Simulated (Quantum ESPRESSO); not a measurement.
# NaF (Fm-3m): a volume series of phonon spectra

Aim: how the vibrations of NaF shift with volume, and the expansion that follows.

Measurements to reproduce:
- volume expansion coefficient 95.1 1e-6/K and heat capacity C_P per formula unit 46.9 J/mol/K near room temperature (given in “High-Throughput Prediction of Finite-Temperature Properties using the Quasi-Harmonic Approximation”, 2016, arXiv:1603.06924)
- volume expansion coefficient 102.6 1e-6/K near room temperature (given in “Descriptors for thermal expansion in solids”, 2017, arXiv:1701.03966)

Calculated with Quantum ESPRESSO 7.5; DFT LDA, scalar-relativistic, plane waves, GBRV ultrasoft pseudopotentials.

## (1) Starting point

It takes space group Fm-3m (No. 225, cubic). The conventional cell has a = 4.640 Å, b = 4.640 Å, c = 4.640 Å, α = 90.00°, β = 90.00°, γ = 90.00°. Na has 6 F at 2.32 Å nearest. Nearest to F lie 6 Na at 2.32 Å. Farther neighbours and most contacts between anions are not listed.

## (2) Probe on a coarse mesh

A cheap single point shows whether the cell is a metal or an insulator and how far it is from rest; that sets the k-mesh and the occupations of what follows.

probe.in reads:

```
&CONTROL
  calculation = 'scf'
  prefix      = 'x'
  outdir      = './tmp'
  pseudo_dir  = './pseudo'
  tprnfor     = .true.
  tstress     = .true.
  verbosity   = 'high'
/
&SYSTEM
  ibrav       = 0
  nat         = 2
  ntyp        = 2
  ecutwfc     = 45.0
  ecutrho     = 270.0
  occupations = 'smearing'
  smearing    = 'gaussian'
  degauss     = 0.01
/
&ELECTRONS
  conv_thr         = 1.0d-07
  mixing_beta      = 0.7
  electron_maxstep = 100
/
ATOMIC_SPECIES
 Na     22.9898  Na.upf
 F      18.9984  F.upf
CELL_PARAMETERS angstrom
     0.000000000    2.320000000    2.320000000
     2.320000000    0.000000000    2.320000000
     2.320000000    2.320000000    0.000000000
ATOMIC_POSITIONS crystal
 Na     0.000000000   0.000000000   0.000000000
 F      0.500000000   0.500000000   0.500000000
K_POINTS automatic
 6 6 6 0 0 0
```

The run is started by

```bash
OMP_NUM_THREADS=1 mpirun -n 8 pw.x -nk 8 -in probe.in > probe.out
```

Output:

```text
Program PWSCF v.7.5

     This program is part of the open-source Quantum ESPRESSO suite
     for quantum simulation of materials; please cite
         "P. Giannozzi et al., J. Phys.:Condens. Matter 21 395502 (2009);
         "P. Giannozzi et al., J. Phys.:Condens. Matter 29 465901 (2017);
         "P. Giannozzi et al., J. Chem. Phys. 152 154105 (2020);
     in publications or presentations arising from this work. More details at

     Message from routine setup:
     using ibrav=0 with symmetry is DISCOURAGED, use correct ibrav instead

     G-vector sticks info
     --------------------
     sticks:   dense  smooth     PW     G-vecs:    dense   smooth      PW
     Sum         721     475    151                12627     6855    1243

     Using Slab Decomposition

     bravais-lattice index     =            0
     lattice parameter (alat)  =       6.2001  a.u.
     unit-cell volume          =     168.5352 (a.u.)^3
     number of atoms/cell      =            2
     number of atomic types    =            2
     number of electrons       =        16.00
     number of Kohn-Sham states=           12
     kinetic-energy cutoff     =      45.0000  Ry
     charge density cutoff     =     270.0000  Ry
     scf convergence threshold =      1.0E-07
     mixing beta               =       0.7000
     number of iterations used =            8  plain     mixing
     Exchange-correlation=  SLA  PZ   NOGX NOGC
                           (   1   1   0   0   0   0   0)

     celldm(1)=   6.200145  celldm(2)=   0.000000  celldm(3)=   0.000000
     celldm(4)=   0.000000  celldm(5)=   0.000000  celldm(6)=   0.000000

     crystal axes: (cart. coord. in units of alat)
               a(1) = (   0.000000   0.707107   0.707107 )
               a(2) = (   0.707107   0.000000   0.707107 )
               a(3) = (   0.707107   0.707107   0.000000 )

     reciprocal axes: (cart. coord. in units 2 pi/alat)
               b(1) = ( -0.707107  0.707107  0.707107 )
               b(2) = (  0.707107 -0.707107  0.707107 )
               b(3) = (  0.707107  0.707107 -0.707107 )

     PseudoPot. # 1 for Na read from file:
     ./pseudo/Na.upf
     Pseudo is Ultrasoft, Zval =  9.0
     Using radial grid of  819 points,  5 beta functions with:
                l(1) =   0
                l(2) =   0
                l(3) =   1
                l(4) =   1
                l(5) =   2
     Q(r) pseudized with  8 coefficients,  rinner =    1.250   1.250   1.250
                                                       1.250   1.250

     PseudoPot. # 2 for F  read from file:
     ./pseudo/F.upf
     Pseudo is Ultrasoft, Zval =  7.0
     Using radial grid of  799 points,  4 beta functions with:
                l(1) =   0
                l(2) =   0
                l(3) =   1
                l(4) =   1
     Q(r) pseudized with  8 coefficients,  rinner =    0.950   0.950   0.950

     atomic species   valence    mass     pseudopotential
     Na                9.00    22.98980     Na( 1.00)
     F                 7.00    18.99840     F ( 1.00)

     48 Sym. Ops., with inversion, found

                                    s                        frac. trans.

      isym =  1     identity

 cryst.   s( 1) = (     1          0          0      )
                  (     0          1          0      )
                  (     0          0          1      )

 cart.    s( 1) = (  1.0000000 -0.0000000  0.0000000 )
                  ( -0.0000000  1.0000000  0.0000000 )
                  ( -0.0000000  0.0000000  1.0000000 )

      isym =  2     180 deg rotation - cart. axis [0,0,1]

 cryst.   s( 2) = (     0          1         -1      )
                  (     1          0         -1      )
                  (     0          0         -1      )

 cart.    s( 2) = ( -1.0000000  0.0000000  0.0000000 )
                  (  0.0000000 -1.0000000  0.0000000 )
                  (  0.0000000 -0.0000000  1.0000000 )

      isym =  3     180 deg rotation - cart. axis [0,1,0]

 cryst.   s( 3) = (     0         -1          1      )
                  (     0         -1          0      )
                  (     1         -1          0      )

 cart.    s( 3) = ( -1.0000000 -0.0000000 -0.0000000 )
                  (  0.0000000  1.0000000 -0.0000000 )
                  (  0.0000000  0.0000000 -1.0000000 )

      isym =  4     180 deg rotation - cart. axis [1,0,0]

 cryst.   s( 4) = (    -1          0          0      )
                  (    -1          0          1      )
                  (    -1          1          0      )

 cart.    s( 4) = (  1.0000000  0.0000000 -0.0000000 )
                  ( -0.0000000 -1.0000000 -0.0000000 )
                  ( -0.0000000 -0.0000000 -1.0000000 )

      isym =  5     180 deg rotation - cart. axis [1,1,0]

 cryst.   s( 5) = (    -1          0          1      )
[...]
cart.    s( 5) = ( -0.0000000  1.0000000 -0.0000000 )
[...]
isym =  6     180 deg rotation - cart. axis [1,-1,0]

 cryst.   s( 6) = (     0         -1          0      )
[...]
cart.    s( 6) = (  0.0000000 -1.0000000 -0.0000000 )
[...]
isym =  7      90 deg rotation - cart. axis [0,0,-1]

 cryst.   s( 7) = (     0          1          0      )
[...]
cart.    s( 7) = (  0.0000000  1.0000000  0.0000000 )
[...]
isym =  8      90 deg rotation - cart. axis [0,0,1]

 cryst.   s( 8) = (     1          0         -1      )
[...]
cart.    s( 8) = ( -0.0000000 -1.0000000  0.0000000 )
[...]
isym =  9     180 deg rotation - cart. axis [1,0,1]

 cryst.   s( 9) = (    -1          1          0      )
[...]
cart.    s( 9) = (  0.0000000  0.0000000  1.0000000 )
[...]
isym = 10     180 deg rotation - cart. axis [-1,0,1]

 cryst.   s(10) = (     0          0         -1      )
[...]
cart.    s(10) = ( -0.0000000  0.0000000 -1.0000000 )
[...]
isym = 11      90 deg rotation - cart. axis [0,1,0]

 cryst.   s(11) = (     0          0          1      )
[...]
cart.    s(11) = ( -0.0000000 -0.0000000  1.0000000 )
[...]
isym = 12      90 deg rotation - cart. axis [0,-1,0]

 cryst.   s(12) = (     1         -1          0      )
[...]
cart.    s(12) = (  0.0000000 -0.0000000 -1.0000000 )
[...]
isym = 13     180 deg rotation - cart. axis [0,1,1]

 cryst.   s(13) = (     1          0          0      )
[...]
10.6832  12.3862  19.9831  19.9832

     occupation numbers
     1.0000   1.0000   1.0000   1.0000   1.0000   1.0000   1.0000   1.0000
     0.0000   0.0000   0.0000   0.0000

          k = 0.2357 0.0000-0.0000 (   869 PWs)   bands (ev):

   -46.0089 -18.8593 -18.4848 -18.4848 -18.0017  -0.2451   0.2113   0.2113
     7.4700  16.1692  19.0579  19.0579

     occupation numbers
     1.0000   1.0000   1.0000   1.0000   1.0000   1.0000   1.0000   1.0000
     0.0000   0.0000   0.0000   0.0000

          k = 0.3536 0.1179-0.1179 (   857 PWs)   bands (ev):

   -46.0029 -19.0162 -18.4949 -18.4938 -17.7961  -0.7756   0.0480   0.0918
     9.0761  14.3991  18.7621  19.4002

     occupation numbers
     1.0000   1.0000   1.0000   1.0000   1.0000   1.0000   1.0000   1.0000
     0.0000   0.0000   0.0000   0.0000

          k =-0.2357-0.4714 0.4714 (   850 PWs)   bands (ev):

   -45.9981 -19.1292 -18.5099 -18.4946 -17.6377  -1.1273  -0.1423   0.0184
    11.0167  12.7673  17.8362  19.7581

     occupation numbers
     1.0000   1.0000   1.0000   1.0000   1.0000   1.0000   1.0000   1.0000
     0.0000   0.0000   0.0000   0.0000

          k =-0.1179-0.3536 0.3536 (   858 PWs)   bands (ev):

   -45.9993 -19.1280 -18.5181 -18.4841 -17.6414  -1.0469  -0.1542   0.0619
    10.3887  13.3492  17.6792  20.2513

     occupation numbers
     1.0000   1.0000   1.0000   1.0000   1.0000   1.0000   1.0000   1.0000
     0.0000   0.0000   0.0000   0.0000

          k = 0.0000-0.2357 0.2357 (   857 PWs)   bands (ev):

[...]
occupation numbers
[...]
k = 0.4714 0.0000-0.0000 (   866 PWs)   bands (ev):

[...]
occupation numbers
[...]
k =-0.1179-0.5893 0.5893 (   853 PWs)   bands (ev):

[...]
occupation numbers
[...]
k =-0.0000-0.4714 0.4714 (   866 PWs)   bands (ev):

[...]
occupation numbers
[...]
k =-0.7071 0.0000 0.0000 (   846 PWs)   bands (ev):

   -45.9948 -18.6187 -18.5267 -18.5267 -18.1857  -1.0064  -0.0952  -0.0952
    13.0469  13.1601  13.5290  19.6108

     occupation numbers
     1.0000   1.0000   1.0000   1.0000   1.0000   1.0000   1.0000   1.0000
     0.0000   0.0000   0.0000   0.0000

          k =-0.2357-0.4714 0.7071 (   857 PWs)   bands (ev):

   -45.9982 -18.9974 -18.5331 -18.5055 -17.7646  -0.8984  -0.2229  -0.0251
    10.7148  13.6292  16.8802  18.6417

     occupation numbers
     1.0000   1.0000   1.0000   1.0000   1.0000   1.0000   1.0000   1.0000
     0.0000   0.0000   0.0000   0.0000

          k =-0.1179-0.3536 0.5893 (   852 PWs)   bands (ev):

   -45.9959 -18.9789 -18.5504 -18.5245 -17.7471  -0.8574  -0.4372  -0.1055
    12.2988  12.8065  16.0580  17.8919

     occupation numbers
     1.0000   1.0000   1.0000   1.0000   1.0000   1.0000   1.0000   1.0000
     0.0000   0.0000   0.0000   0.0000

          k =-0.7071 0.2357 0.0000 (   858 PWs)   bands (ev):

   -45.9948 -18.7868 -18.5955 -18.5495 -17.8982  -0.8046  -0.3518  -0.2273
    13.0734  13.1301  14.5067  17.6124

     occupation numbers
     1.0000   1.0000   1.0000   1.0000   1.0000   1.0000   1.0000   1.0000
     0.0000   0.0000   0.0000   0.0000

     the Fermi energy is     5.1784 ev

!    total energy              =    -143.92977620 Ry
     estimated scf accuracy    <          3.4E-10 Ry
     smearing contrib. (-TS)   =      -0.00000000 Ry
     internal energy E=F+TS    =    -143.92977620 Ry

     The total energy is F=E-TS. E is the sum of the following terms:
     one-electron contribution =     -86.89764039 Ry
     hartree contribution      =      49.83036952 Ry
     xc contribution           =     -23.22759669 Ry
     ewald contribution        =     -83.63490864 Ry

     convergence has been achieved in   7 iterations

     Forces acting on atoms (cartesian axes, Ry/au):

     atom    1 type  1   force =     0.00000000    0.00000000   -0.00000000
     atom    2 type  2   force =    -0.00000000    0.00000000    0.00000000
     The non-local contrib.  to forces
     atom    1 type  1   force =     0.00000000   -0.00000000   -0.00000000
     atom    2 type  2   force =     0.00000000    0.00000000   -0.00000000
     The ionic contribution  to forces
     atom    1 type  1   force =    -0.00000000   -0.00000000   -0.00000000
     atom    2 type  2   force =    -0.00000000    0.00000000   -0.00000000
     The local contribution  to forces
     atom    1 type  1   force =     0.00000000    0.00000000    0.00000000
     atom    2 type  2   force =     0.00000000    0.00000000    0.00000000
     The core correction contribution to forces
     atom    1 type  1   force =     0.00000000    0.00000000    0.00000000
     atom    2 type  2   force =     0.00000000    0.00000000    0.00000000
     The Hubbard contrib.    to forces
     atom    1 type  1   force =     0.00000000    0.00000000    0.00000000
     atom    2 type  2   force =     0.00000000    0.00000000    0.00000000
     The SCF correction term to forces
     atom    1 type  1   force =     0.00000000   -0.00000000   -0.00000000
     atom    2 type  2   force =    -0.00000000   -0.00000000   -0.00000000

     Total force =     0.000000     Total SCF correction =     0.000000

     Computing stress (Cartesian axis) and pressure

          total   stress  (Ry/bohr**3)                   (kbar)     P=      -39.22
  -0.00026663   0.00000000  -0.00000000          -39.22        0.00       -0.00
   0.00000000  -0.00026663   0.00000000            0.00      -39.22        0.00
  -0.00000000   0.00000000  -0.00026663           -0.00        0.00      -39.22

     kinetic stress (kbar)  20255.88      0.00      0.00
                                0.00  20255.88      0.00
                                0.00      0.00  20255.88

     local   stress (kbar)  30551.56      0.00      0.00
                                0.00  30551.56     -0.00
                                0.00     -0.00  30551.56

     nonloc. stress (kbar) -34645.64     -0.00     -0.00
                               -0.00 -34645.64     -0.00
                               -0.00     -0.00 -34645.64

     hartree stress (kbar)  14498.06      0.00      0.00
                                0.00  14498.06      0.00
                                0.00      0.00  14498.06

     exc-cor stress (kbar)  -6365.64      0.00      0.00
                                0.00  -6365.64      0.00
                                0.00      0.00  -6365.64

     corecor stress (kbar)      0.00      0.00      0.00
                                0.00      0.00      0.00
                                0.00      0.00      0.00

     ewald   stress (kbar) -24333.44      0.00      0.00
                                0.00 -24333.44      0.00
                                0.00      0.00 -24333.44

     hubbard stress (kbar)      0.00      0.00      0.00
                                0.00      0.00      0.00
                                0.00      0.00      0.00

     DFT-D   stress (kbar)      0.00      0.00      0.00
[...]
XDM     stress (kbar)      0.00      0.00      0.00
[...]
dft-nl  stress (kbar)      0.00      0.00      0.00
                                0.00      0.00      0.00
                                0.00      0.00      0.00

     TS-vdW  stress (kbar)      0.00      0.00      0.00
                                0.00      0.00      0.00
                                0.00      0.00      0.00

     MDB     stress (kbar)      0.00      0.00      0.00
                                0.00      0.00      0.00
                                0.00      0.00      0.00

     3D-RISM stress (kbar)      0.00      0.00      0.00
                                0.00      0.00      0.00
                                0.00      0.00      0.00

     Writing all to output data dir ./tmp/x.save/ :
     XML data file, charge density, pseudopotentials, collected wavefunctions

   JOB DONE.
```

The job ended after 1.4 s (8 MPI ranks of AMD EPYC 9R45, shared host; 9.2 s of CPU time).

A gap read on the k-mesh alone can miss the band edges.

Numbers from this step:

* volume per atom: 12.49 Å³
* pressure: -3.922 GPa
* gap on the k-mesh: 5.921 eV

The start is under -3.9 GPa at this level and looks like an insulator or semiconductor on this mesh.

(Continued in part 2 of 8.)

[Logs are printed without paths, hosts, clocks, repeated set-up lines and the standing remarks that a program may print on its own settings, such as how far it seeks lower states.]

[Hosts, paths, dates, database ids (printed as entryN), source tags and the programs' standing remarks are cut or masked in the printed files.]

[A step with changed settings may run another functional than the one named; its input shows which.]

[Of the runs on displaced cells, only some may be shown.]
